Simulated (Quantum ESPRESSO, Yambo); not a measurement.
## A GW run on InP (F-43m) in Yambo, with inputs changed

Aim: change inputs of a GW run on InP (F-43m) and see what moves.

Main program and level: Yambo 5.3.0; PBE and many-body steps on it, plane waves.

The database entry behind the starting cell differs from later determinations by our own check (0.1 to 0.3 % short, probably kX units), so it need not match the best structure at ambient conditions.

## (1) The starting structure

Symmetry: F-43m, No. 216, cubic system. The conventional cell has a = 5.861 Å, b = 5.861 Å, c = 5.861 Å, α = 90.00°, β = 90.00°, γ = 90.00°. In has 4 P at 2.54 Å nearest. P has 4 In at 2.54 Å nearest. Farther neighbours are not listed.

As a file:

```cif
data_structure
_symmetry_space_group_name_H-M 'P 1'
_symmetry_Int_Tables_number 1
_cell_length_a 4.1444
_cell_length_b 4.1444
_cell_length_c 4.1444
_cell_angle_alpha 60.000
_cell_angle_beta 60.000
_cell_angle_gamma 60.000
_cell_volume 50.33
loop_
_atom_site_label
_atom_site_type_symbol
_atom_site_fract_x
_atom_site_fract_y
_atom_site_fract_z
_atom_site_occupancy
In1 In 0.00000 0.00000 0.00000 1
P2 P 0.25000 0.25000 0.25000 1
```

The cell and positions come from the Crystallography Open Database and are kept as given unless a step says otherwise.

## (2) Base

This step: Yambo 5.3.0; G0W0 on PBE, plane waves, norm-conserving pseudopotentials.

G0W0 replaces the xc potential by the self-energy, built once from these orbitals. Only a window of levels is corrected, while the sums run over the empty bands that the input names.

The input, gw2.in:

```
HF_and_locXC
gw0
dyson
ppa
em1d
rim_cut
RandQpts= 1000000
RandGvec= 1 RL
EXXRLvcs= 80 Ry
VXCRLvcs= 320 Ry
Chimod= "HARTREE"
% BndsRnXp
 1 | 255 |
%
NGsBlkXp= 17 Ry
% LongDrXp
 1 | 1 | 1 |
%
% GbndRnge
 1 | 255 |
%
DysSolver= "n"
ExtendOut
PPAPntXp= 27.21138 eV
% QPkrange
 1 | 1 | 12 | 15 |
%
```

Launch:

```console
$ OMP_NUM_THREADS=1 mpirun -n 8 yambo -F gw2.in -J gw2 -C gw2 > gw2.log
```

Log:

```text
 Yambo, version 5.3.0

 [02] CORE Variables Setup
 =========================

  [... cell, symmetries and grids as in the set-up ...]

  [02.05] Energies & Occupations
  ==============================

  [X] === General ===
  [X] Electronic Temperature                        :  0.000000  0.000000 [eV K]
  [X] Bosonic    Temperature                        :  0.000000  0.000000 [eV K]
  [X] Finite Temperature mode                       : no
  [X] El. density                                   :  0.51656E+24 [cm-3]
  [X] Fermi Level                                   :  8.315509 [eV]

  [X] === Gaps and Widths ===
  [X] Conduction Band Min                           :  0.707977 [eV]
  [X] Valence Band Max                              :  0.000000 [eV]
  [X] Filled Bands                                  :  13
  [X] Empty Bands                                   :    14   606
  [X] Direct Gap                                    :  0.707977 [eV]
  [X] Direct Gap localized at k                     :  1
  [X] Indirect Gap                                  :  0.707977 [eV]
  [X] Indirect Gap between kpts                     :  1  1
  [X] Last valence band width                       :  2.910393 [eV]
  [X] 1st conduction band width                     :  3.584950 [eV]

 [03] Transferred momenta grid and indexing
 ==========================================

 IBZ Q-points                                      :   8
 BZ  Q-points                                      :   64

 K/Q-points units:
 rlu = crystal or reduced units; cc = cartesian coordinates; iku = interal k-units

 Q [1]          [rlu]:  0.000000  0.000000  0.000000
 Q [2]          [rlu]:  0.54193E-16  0.26437E-16  0.25000
 Q [3]          [rlu]: -0.10839E-15 -0.52875E-16 -0.50000
 Q [4]          [rlu]:  0.87374E-19  0.25000      0.25000
 Q [5]          [rlu]:  0.23853E-16  0.25000      0.50000
 Q [6]          [rlu]:  0.44978E-16  0.25000     -0.25000
 Q [7]          [rlu]: -0.17475E-18 -0.50000     -0.50000
 Q [8]          [rlu]:  0.250000 -0.500000 -0.250000

 [04] Coloumb potential Random Integration (RIM)
 ===============================================

  [04.01] RIM initialization
  ==========================

  * Diagonal components only detected *

  8 x (sBL volume)        :  0.091285 [a.u.]
  sBZ random points       :  1000000
  Points outside the sBZ  :   7999624
  RL volume               :  0.730277 [a.u.]
  Integrated volume       :  0.730312 [a.u.]

  [04.02] RIM integrals
  =====================

  Gamma point sphere radius             :  0.081674 [a.u.]
  Points outside the sphere             :   799635
  [Int_sBZ(q=0) 1/q^2]*(Vol_sBZ)^(-1/3) =:  7.763403
                                 should be <:  7.795600

  Summary of Coulomb integrals for non-metallic bands |Q|[au] RIM/Bare

  Q [1] 0.100000E-4 0.995870 * Q [2] 0.245646 1.064378
  Q [4] 0.283648 1.062979 * Q [6] 0.401138 1.025806
  Q [5] 0.470377 1.018843 * Q [3] 0.491292 1.016674
  Q [7] 0.567295 1.013309 * Q [8] 0.634256 1.010147

 [WARNING] [Xp] User bands 1-255 break level degeneracy

 [05] Dipoles
 ============

  [05.01] Setup: observables and procedures
  =========================================

 [06] Dynamic Dielectric Matrix (PPA)
 ====================================

 [SLK-Inversion]  Pools        :  2
 [SLK-Inversion]  BLACS grid   :  2  2

 [WR./gw2//ndb.pp]---------------------------------------------------------------
  Brillouin Zone Q/K grids (IBZ/BZ)                :    8   64    8   64
  RL vectors                                       :   5029 [WF]
  Coulomb cutoff potential                         : none
  Electronic Temperature                           :  0.000000 [K]
  Bosonic    Temperature                           :  0.000000 [K]
  PPA    diel. fun.  energies                      : Perdew, Burke & Ernzerhof(X)+Perdew, Burke & Ernzerhof(C)
  wavefunctions                                    : Perdew, Burke & Ernzerhof(X)+Perdew, Burke & Ernzerhof(C)
  Global Gauge                                     : length
  X matrix size                                    :   459
  X band range                                     :    1  255
  X e/h energy range                               : -1.000000 -1.000000 [eV]
  X Time ordering                                  : R
  X Hxc Kernel                                     : HARTREE
  X Drude frequency                                :  0.000000  0.000000
  X poles                                          :  100.0000 [o/o]
  RL vectors in the sum                            :   5029
  [r,Vnl] included                                 : yes
  Field direction                                  :  0.577350E-5  0.577350E-5  0.577350E-5
  BZ energy Double Grid                            : no
  BZ energy DbGd points                            : 0
  BZ Q point size factor                           : -1.000000
  X Optical Averaged directions                    : none

 [07] Local Exchange-Correlation + Non-Local Fock
 ================================================

 [VXC] Plane waves :   32743
 [EXS] Plane waves :   4279

 QP @ state[ 1 ] K range:  1  1
 QP @ state[ 1 ] b range:  12  15

 [xc] Functional : Perdew, Burke & Ernzerhof(X)+Perdew, Burke & Ernzerhof(C)
 [xc] LIBXC used to calculate xc functional
  PP Number of Atomic Species                      :  2
  NLCC RL compoments                               :   32743
  PP Number of Atomic Species                      :  2
  NLCC RL compoments                               :   32743

 [xc] E_xc :  -18.18792 [Ha]
      E_xc :  -36.37585 [Ry]

  Local XC kind (lXC) : Perdew, Burke & Ernzerhof(X)+Perdew, Burke & Ernzerhof(C)
  Non-Local XC kind (nlXC) : Hartree-Fock

  Corrections @ K [1] :  [eV]
 <12|nlXC|12> = -14.71825  0.57906E-17 <12|lXC|12> = -12.92330  0.18882E-15
 <13|nlXC|13> = -14.71825 -0.83069E-17 <13|lXC|13> = -12.92330  0.18882E-15
 <14|nlXC|14> = -7.794563  0.28413E-17 <14|lXC|14> = -11.72809 -0.54169E-19
 <15|nlXC|15> = -6.368251 -0.22836E-17 <15|lXC|15> = -10.79037 -0.81629E-19

 [08] Dyson equation: Newton solver
 ==================================

  [08.01] G0W0 (W PPA)
  ====================

  [  GW  ] Bands range     :    1  255
  [GW/PPA] G damping       :  0.100000 [eV]

  QP @ state[ 1 ] K range:  1  1
  QP @ state[ 1 ] b range:  12  15

   Sc/G bands                                       :    1  255
   Sc/G damping                                     :  0.100000 ev
   Sc bands terminator                              : no
   Sx RL components                                 :   4279

   QP @ state[ 1 ] K range                          :  1  1
   QP @ state[ 1 ] b range                          :  12  15
   GF energies kind                                 : Perdew, Burke & Ernzerhof(X)+Perdew, Burke & Ernzerhof(C)
   GF WF`s kind                                     : Perdew, Burke & Ernzerhof(X)+Perdew, Burke & Ernzerhof(C)
   Xs energies kind                                 : Perdew, Burke & Ernzerhof(X)+Perdew, Burke & Ernzerhof(C)
   Xs WF`s kind                                     : Perdew, Burke & Ernzerhof(X)+Perdew, Burke & Ernzerhof(C)

 [11] Game Over & Game summary
```

The job ended after 3.5 min (8 MPI ranks of Arm Neoverse V2, shared host; peak memory 4.1 GiB; 28 min of CPU time).

Numbers from this step:

```yaml
g0w0_gap_on_the_points_computed: 1.409 eV
starting_gap_on_the_mesh: 0.7080 eV
k_of_the_valence_top: 0, 0, 0
k_of_the_conduction_bottom: 0, 0, 0
least_direct_g0w0_gap_on_the_computed_points: 1.409 eV
z_at_the_valence_top: 0.7804
z_at_the_conduction_bottom: 0.7939
```

The gap on the mesh goes from 0.71 eV to 1.41 eV, a correction of +0.70 eV.

## (3) Exchange cutoff

The input, gw7.in:

```
HF_and_locXC
gw0
dyson
ppa
em1d
rim_cut
RandQpts= 1000000
RandGvec= 1 RL
EXXRLvcs= 160 Ry
VXCRLvcs= 320 Ry
Chimod= "HARTREE"
% BndsRnXp
 1 | 255 |
%
NGsBlkXp= 17 Ry
% LongDrXp
 1 | 1 | 1 |
%
% GbndRnge
 1 | 255 |
%
DysSolver= "n"
ExtendOut
PPAPntXp= 27.21138 eV
% QPkrange
 1 | 1 | 12 | 15 |
%
```

Launch:

```console
$ OMP_NUM_THREADS=1 mpirun -n 8 yambo -F gw7.in -J gw7,gw2_W -C gw7 > gw7.log
```

Log:

```text
 Yambo, version 5.3.0

 [02] CORE Variables Setup
 =========================

  [... cell, symmetries and grids as in the set-up ...]

  [02.05] Energies & Occupations
  ==============================

  [X] === General ===
  [X] Electronic Temperature                        :  0.000000  0.000000 [eV K]
  [X] Bosonic    Temperature                        :  0.000000  0.000000 [eV K]
  [X] Finite Temperature mode                       : no
  [X] El. density                                   :  0.51656E+24 [cm-3]
  [X] Fermi Level                                   :  8.315509 [eV]

  [X] === Gaps and Widths ===
  [X] Conduction Band Min                           :  0.707977 [eV]
  [X] Valence Band Max                              :  0.000000 [eV]
  [X] Filled Bands                                  :  13
  [X] Empty Bands                                   :    14   606
  [X] Direct Gap                                    :  0.707977 [eV]
  [X] Direct Gap localized at k                     :  1
  [X] Indirect Gap                                  :  0.707977 [eV]
  [X] Indirect Gap between kpts                     :  1  1
  [X] Last valence band width                       :  2.910393 [eV]
  [X] 1st conduction band width                     :  3.584950 [eV]

 [03] Transferred momenta grid and indexing
 ==========================================

 IBZ Q-points                                      :   8
 BZ  Q-points                                      :   64

 K/Q-points units:
 rlu = crystal or reduced units; cc = cartesian coordinates; iku = interal k-units

 Q [1]          [rlu]:  0.000000  0.000000  0.000000
 Q [2]          [rlu]:  0.54193E-16  0.26437E-16  0.25000
 Q [3]          [rlu]: -0.10839E-15 -0.52875E-16 -0.50000
[...]
Q [7]          [rlu]: -0.17475E-18 -0.50000     -0.50000
 Q [8]          [rlu]:  0.250000 -0.500000 -0.250000

 [04] Coloumb potential Random Integration (RIM)
 ===============================================

 Summary of Coulomb integrals for non-metallic bands |Q|[au] RIM/Bare

 Q [1] 0.100000E-4 0.995870 * Q [2] 0.245646 1.064378
 Q [4] 0.283648 1.062979 * Q [6] 0.401138 1.025806
 Q [5] 0.470377 1.018843 * Q [3] 0.491292 1.016674
 Q [7] 0.567295 1.013309 * Q [8] 0.634256 1.010147

 [WARNING] [Xp] User bands 1-255 break level degeneracy

 [05] Dipoles
 ============

  [05.01] Setup: observables and procedures
  =========================================

 [06] Dynamic Dielectric Matrix (PPA)
 ====================================

   Sc/G bands                                       :    1  255
   Sc/G damping                                     :  0.100000 ev
   Sc bands terminator                              : no
   Sx RL components                                 :  11647

   QP @ state[ 1 ] K range                          :  1  1
   QP @ state[ 1 ] b range                          :  12  15
   GF energies kind                                 : Perdew, Burke & Ernzerhof(X)+Perdew, Burke & Ernzerhof(C)
   GF WF`s kind                                     : Perdew, Burke & Ernzerhof(X)+Perdew, Burke & Ernzerhof(C)
   Xs energies kind                                 : Perdew, Burke & Ernzerhof(X)+Perdew, Burke & Ernzerhof(C)
   Xs WF`s kind                                     : Perdew, Burke & Ernzerhof(X)+Perdew, Burke & Ernzerhof(C)

 [11] Game Over & Game summary
```

It took 52 s on 8 MPI ranks; peak memory 3.8 GiB; 6.9 min of CPU time.

Numbers from this step:

```
G0W0 gap on the points computed              : 1.409 eV
starting gap on the mesh                     : 0.7080 eV
k of the valence top                         : 0, 0, 0
k of the conduction bottom                   : 0, 0, 0
least direct G0W0 gap on the computed points : 1.409 eV
Z at the valence top                         : 0.7804
Z at the conduction bottom                   : 0.7939
```

## (4) Zero field direction

The input, gw8.in:

```
HF_and_locXC
gw0
dyson
ppa
em1d
rim_cut
RandQpts= 1000000
RandGvec= 1 RL
EXXRLvcs= 80 Ry
VXCRLvcs= 320 Ry
Chimod= "HARTREE"
% BndsRnXp
 1 | 255 |
%
NGsBlkXp= 17 Ry
% LongDrXp
 0 | 0 | 0 |
%
% GbndRnge
 1 | 255 |
%
DysSolver= "n"
ExtendOut
PPAPntXp= 27.21138 eV
% QPkrange
 1 | 1 | 12 | 15 |
%
```

Launch:

```console
$ OMP_NUM_THREADS=1 mpirun -n 8 yambo -F gw8.in -J gw8 -C gw8 > gw8.log
```

Log:

```text
 Yambo, version 5.3.0

 [02] CORE Variables Setup
 =========================

  [... cell, symmetries and grids as in the set-up ...]

  [02.05] Energies & Occupations
  ==============================

  [X] === General ===
  [X] Electronic Temperature                        :  0.000000  0.000000 [eV K]
  [X] Bosonic    Temperature                        :  0.000000  0.000000 [eV K]
  [X] Finite Temperature mode                       : no
  [X] El. density                                   :  0.51656E+24 [cm-3]
  [X] Fermi Level                                   :  8.315509 [eV]

  [X] === Gaps and Widths ===
  [X] Conduction Band Min                           :  0.707977 [eV]
  [X] Valence Band Max                              :  0.000000 [eV]
  [X] Filled Bands                                  :  13
  [X] Empty Bands                                   :    14   606
  [X] Direct Gap                                    :  0.707977 [eV]
  [X] Direct Gap localized at k                     :  1
  [X] Indirect Gap                                  :  0.707977 [eV]
  [X] Indirect Gap between kpts                     :  1  1
  [X] Last valence band width                       :  2.910393 [eV]
  [X] 1st conduction band width                     :  3.584950 [eV]

 [03] Transferred momenta grid and indexing
 ==========================================

 IBZ Q-points                                      :   8
 BZ  Q-points                                      :   64

 K/Q-points units:
 rlu = crystal or reduced units; cc = cartesian coordinates; iku = interal k-units

 Q [1]          [rlu]:  0.000000  0.000000  0.000000
 Q [2]          [rlu]:  0.54193E-16  0.26437E-16  0.25000
 Q [3]          [rlu]: -0.10839E-15 -0.52875E-16 -0.50000
[...]
Q [7] 0.567295 1.013309 * Q [8] 0.634256 1.010147

 [WARNING] [Xp] User bands 1-255 break level degeneracy

 [05] Dipoles
 ============

  [05.01] Setup: observables and procedures
  =========================================

 [06] Dynamic Dielectric Matrix (PPA)
 ====================================

 [SLK-Inversion]  Pools        :  2
 [SLK-Inversion]  BLACS grid   :  2  2

 [WR./gw8//ndb.pp]---------------------------------------------------------------
  Brillouin Zone Q/K grids (IBZ/BZ)                :    8   64    8   64
  RL vectors                                       :   5029 [WF]
  Coulomb cutoff potential                         : none
  Electronic Temperature                           :  0.000000 [K]
  Bosonic    Temperature                           :  0.000000 [K]
  PPA    diel. fun.  energies                      : Perdew, Burke & Ernzerhof(X)+Perdew, Burke & Ernzerhof(C)
  wavefunctions                                    : Perdew, Burke & Ernzerhof(X)+Perdew, Burke & Ernzerhof(C)
  Global Gauge                                     : length
  X matrix size                                    :   459
  X band range                                     :    1  255
  X e/h energy range                               : -1.000000 -1.000000 [eV]
  X Time ordering                                  : R
  X Hxc Kernel                                     : HARTREE
  X Drude frequency                                :  0.000000  0.000000
  X poles                                          :  100.0000 [o/o]
  RL vectors in the sum                            :   5029
  [r,Vnl] included                                 : yes
  Field direction                                  :          NaN          NaN          NaN
  BZ energy Double Grid                            : no
  BZ energy DbGd points                            : 0
  BZ Q point size factor                           : -1.000000
  X Optical Averaged directions                    : none

 [ERROR] STOP signal received while in[06] Dynamic Dielectric Matrix (PPA)

[ERROR] STOP signal received while in[06] Dynamic Dielectric Matrix (PPA)
[ERROR] LINEAR ALGEBRA driver [PARALLEL_lin_system]performing P(Z/C)GESV
```

It took 12 s on 8 MPI ranks; peak memory 3.9 GiB.

The run stopped with an error after 12 s.

The program's words: [ERROR] STOP signal received while in[06] Dynamic Dielectric Matrix (PPA) [ERROR] LINEAR ALGEBRA driver [PARALLEL_lin_system]performing P(Z/C)GESV

The fault put into this input: zero field direction.

## (5) The runs together

Times are wall times on 8 MPI ranks of Arm Neoverse V2, shared host, good to a factor of about two.

```csv
run,mesh,bands,screening cutoff (eV),DFT gap (eV),gap on the mesh (eV),direct (eV),time
base,4×4×4,255,231.3,0.708,1.409,1.409,3.5 min
exchange cutoff,4×4×4,255,231.3,0.708,1.409,1.409,52 s
```

## (6) Outcome

```yaml
base: 1.409 eV
exchange_cutoff: 1.409 eV
known_limits: not at the basis limit; no spin-orbit coupling; coarse k mesh
```

Exchange cutoff: no change against base (keys changed: EXXRLvcs). Bands and cutoff are finite, so the gap is not at the basis limit. The miss can reach some tenths of an eV and take either sign; the mesh is an error of its own. In the G0W0 runs levels were corrected at 1 k point alone, so a gap called «on the mesh» is the least over those, and an edge elsewhere would be missed. The 4×4×4 mesh is coarse for this cell, which bears on the long-range parts of exchange and screening. The many-body steps are scalar-relativistic: spin-orbit coupling is not in them.

[Paths, hosts, dates, memory and timing lines, banners, echoed tables and standing remarks are left out of the program output.]

[Logs are printed without paths, hosts, clocks, repeated set-up lines and the standing remarks that a program may print on its own settings, such as how far it seeks lower states.]

[Runs of the session that timed out or met a known fault of the program may be left out.]

[Hosts, paths, dates, database ids (printed as entryN), source tags and the programs' standing remarks are cut or masked in the printed files.]

[This study's Quantum ESPRESSO runs used version 7.5.]
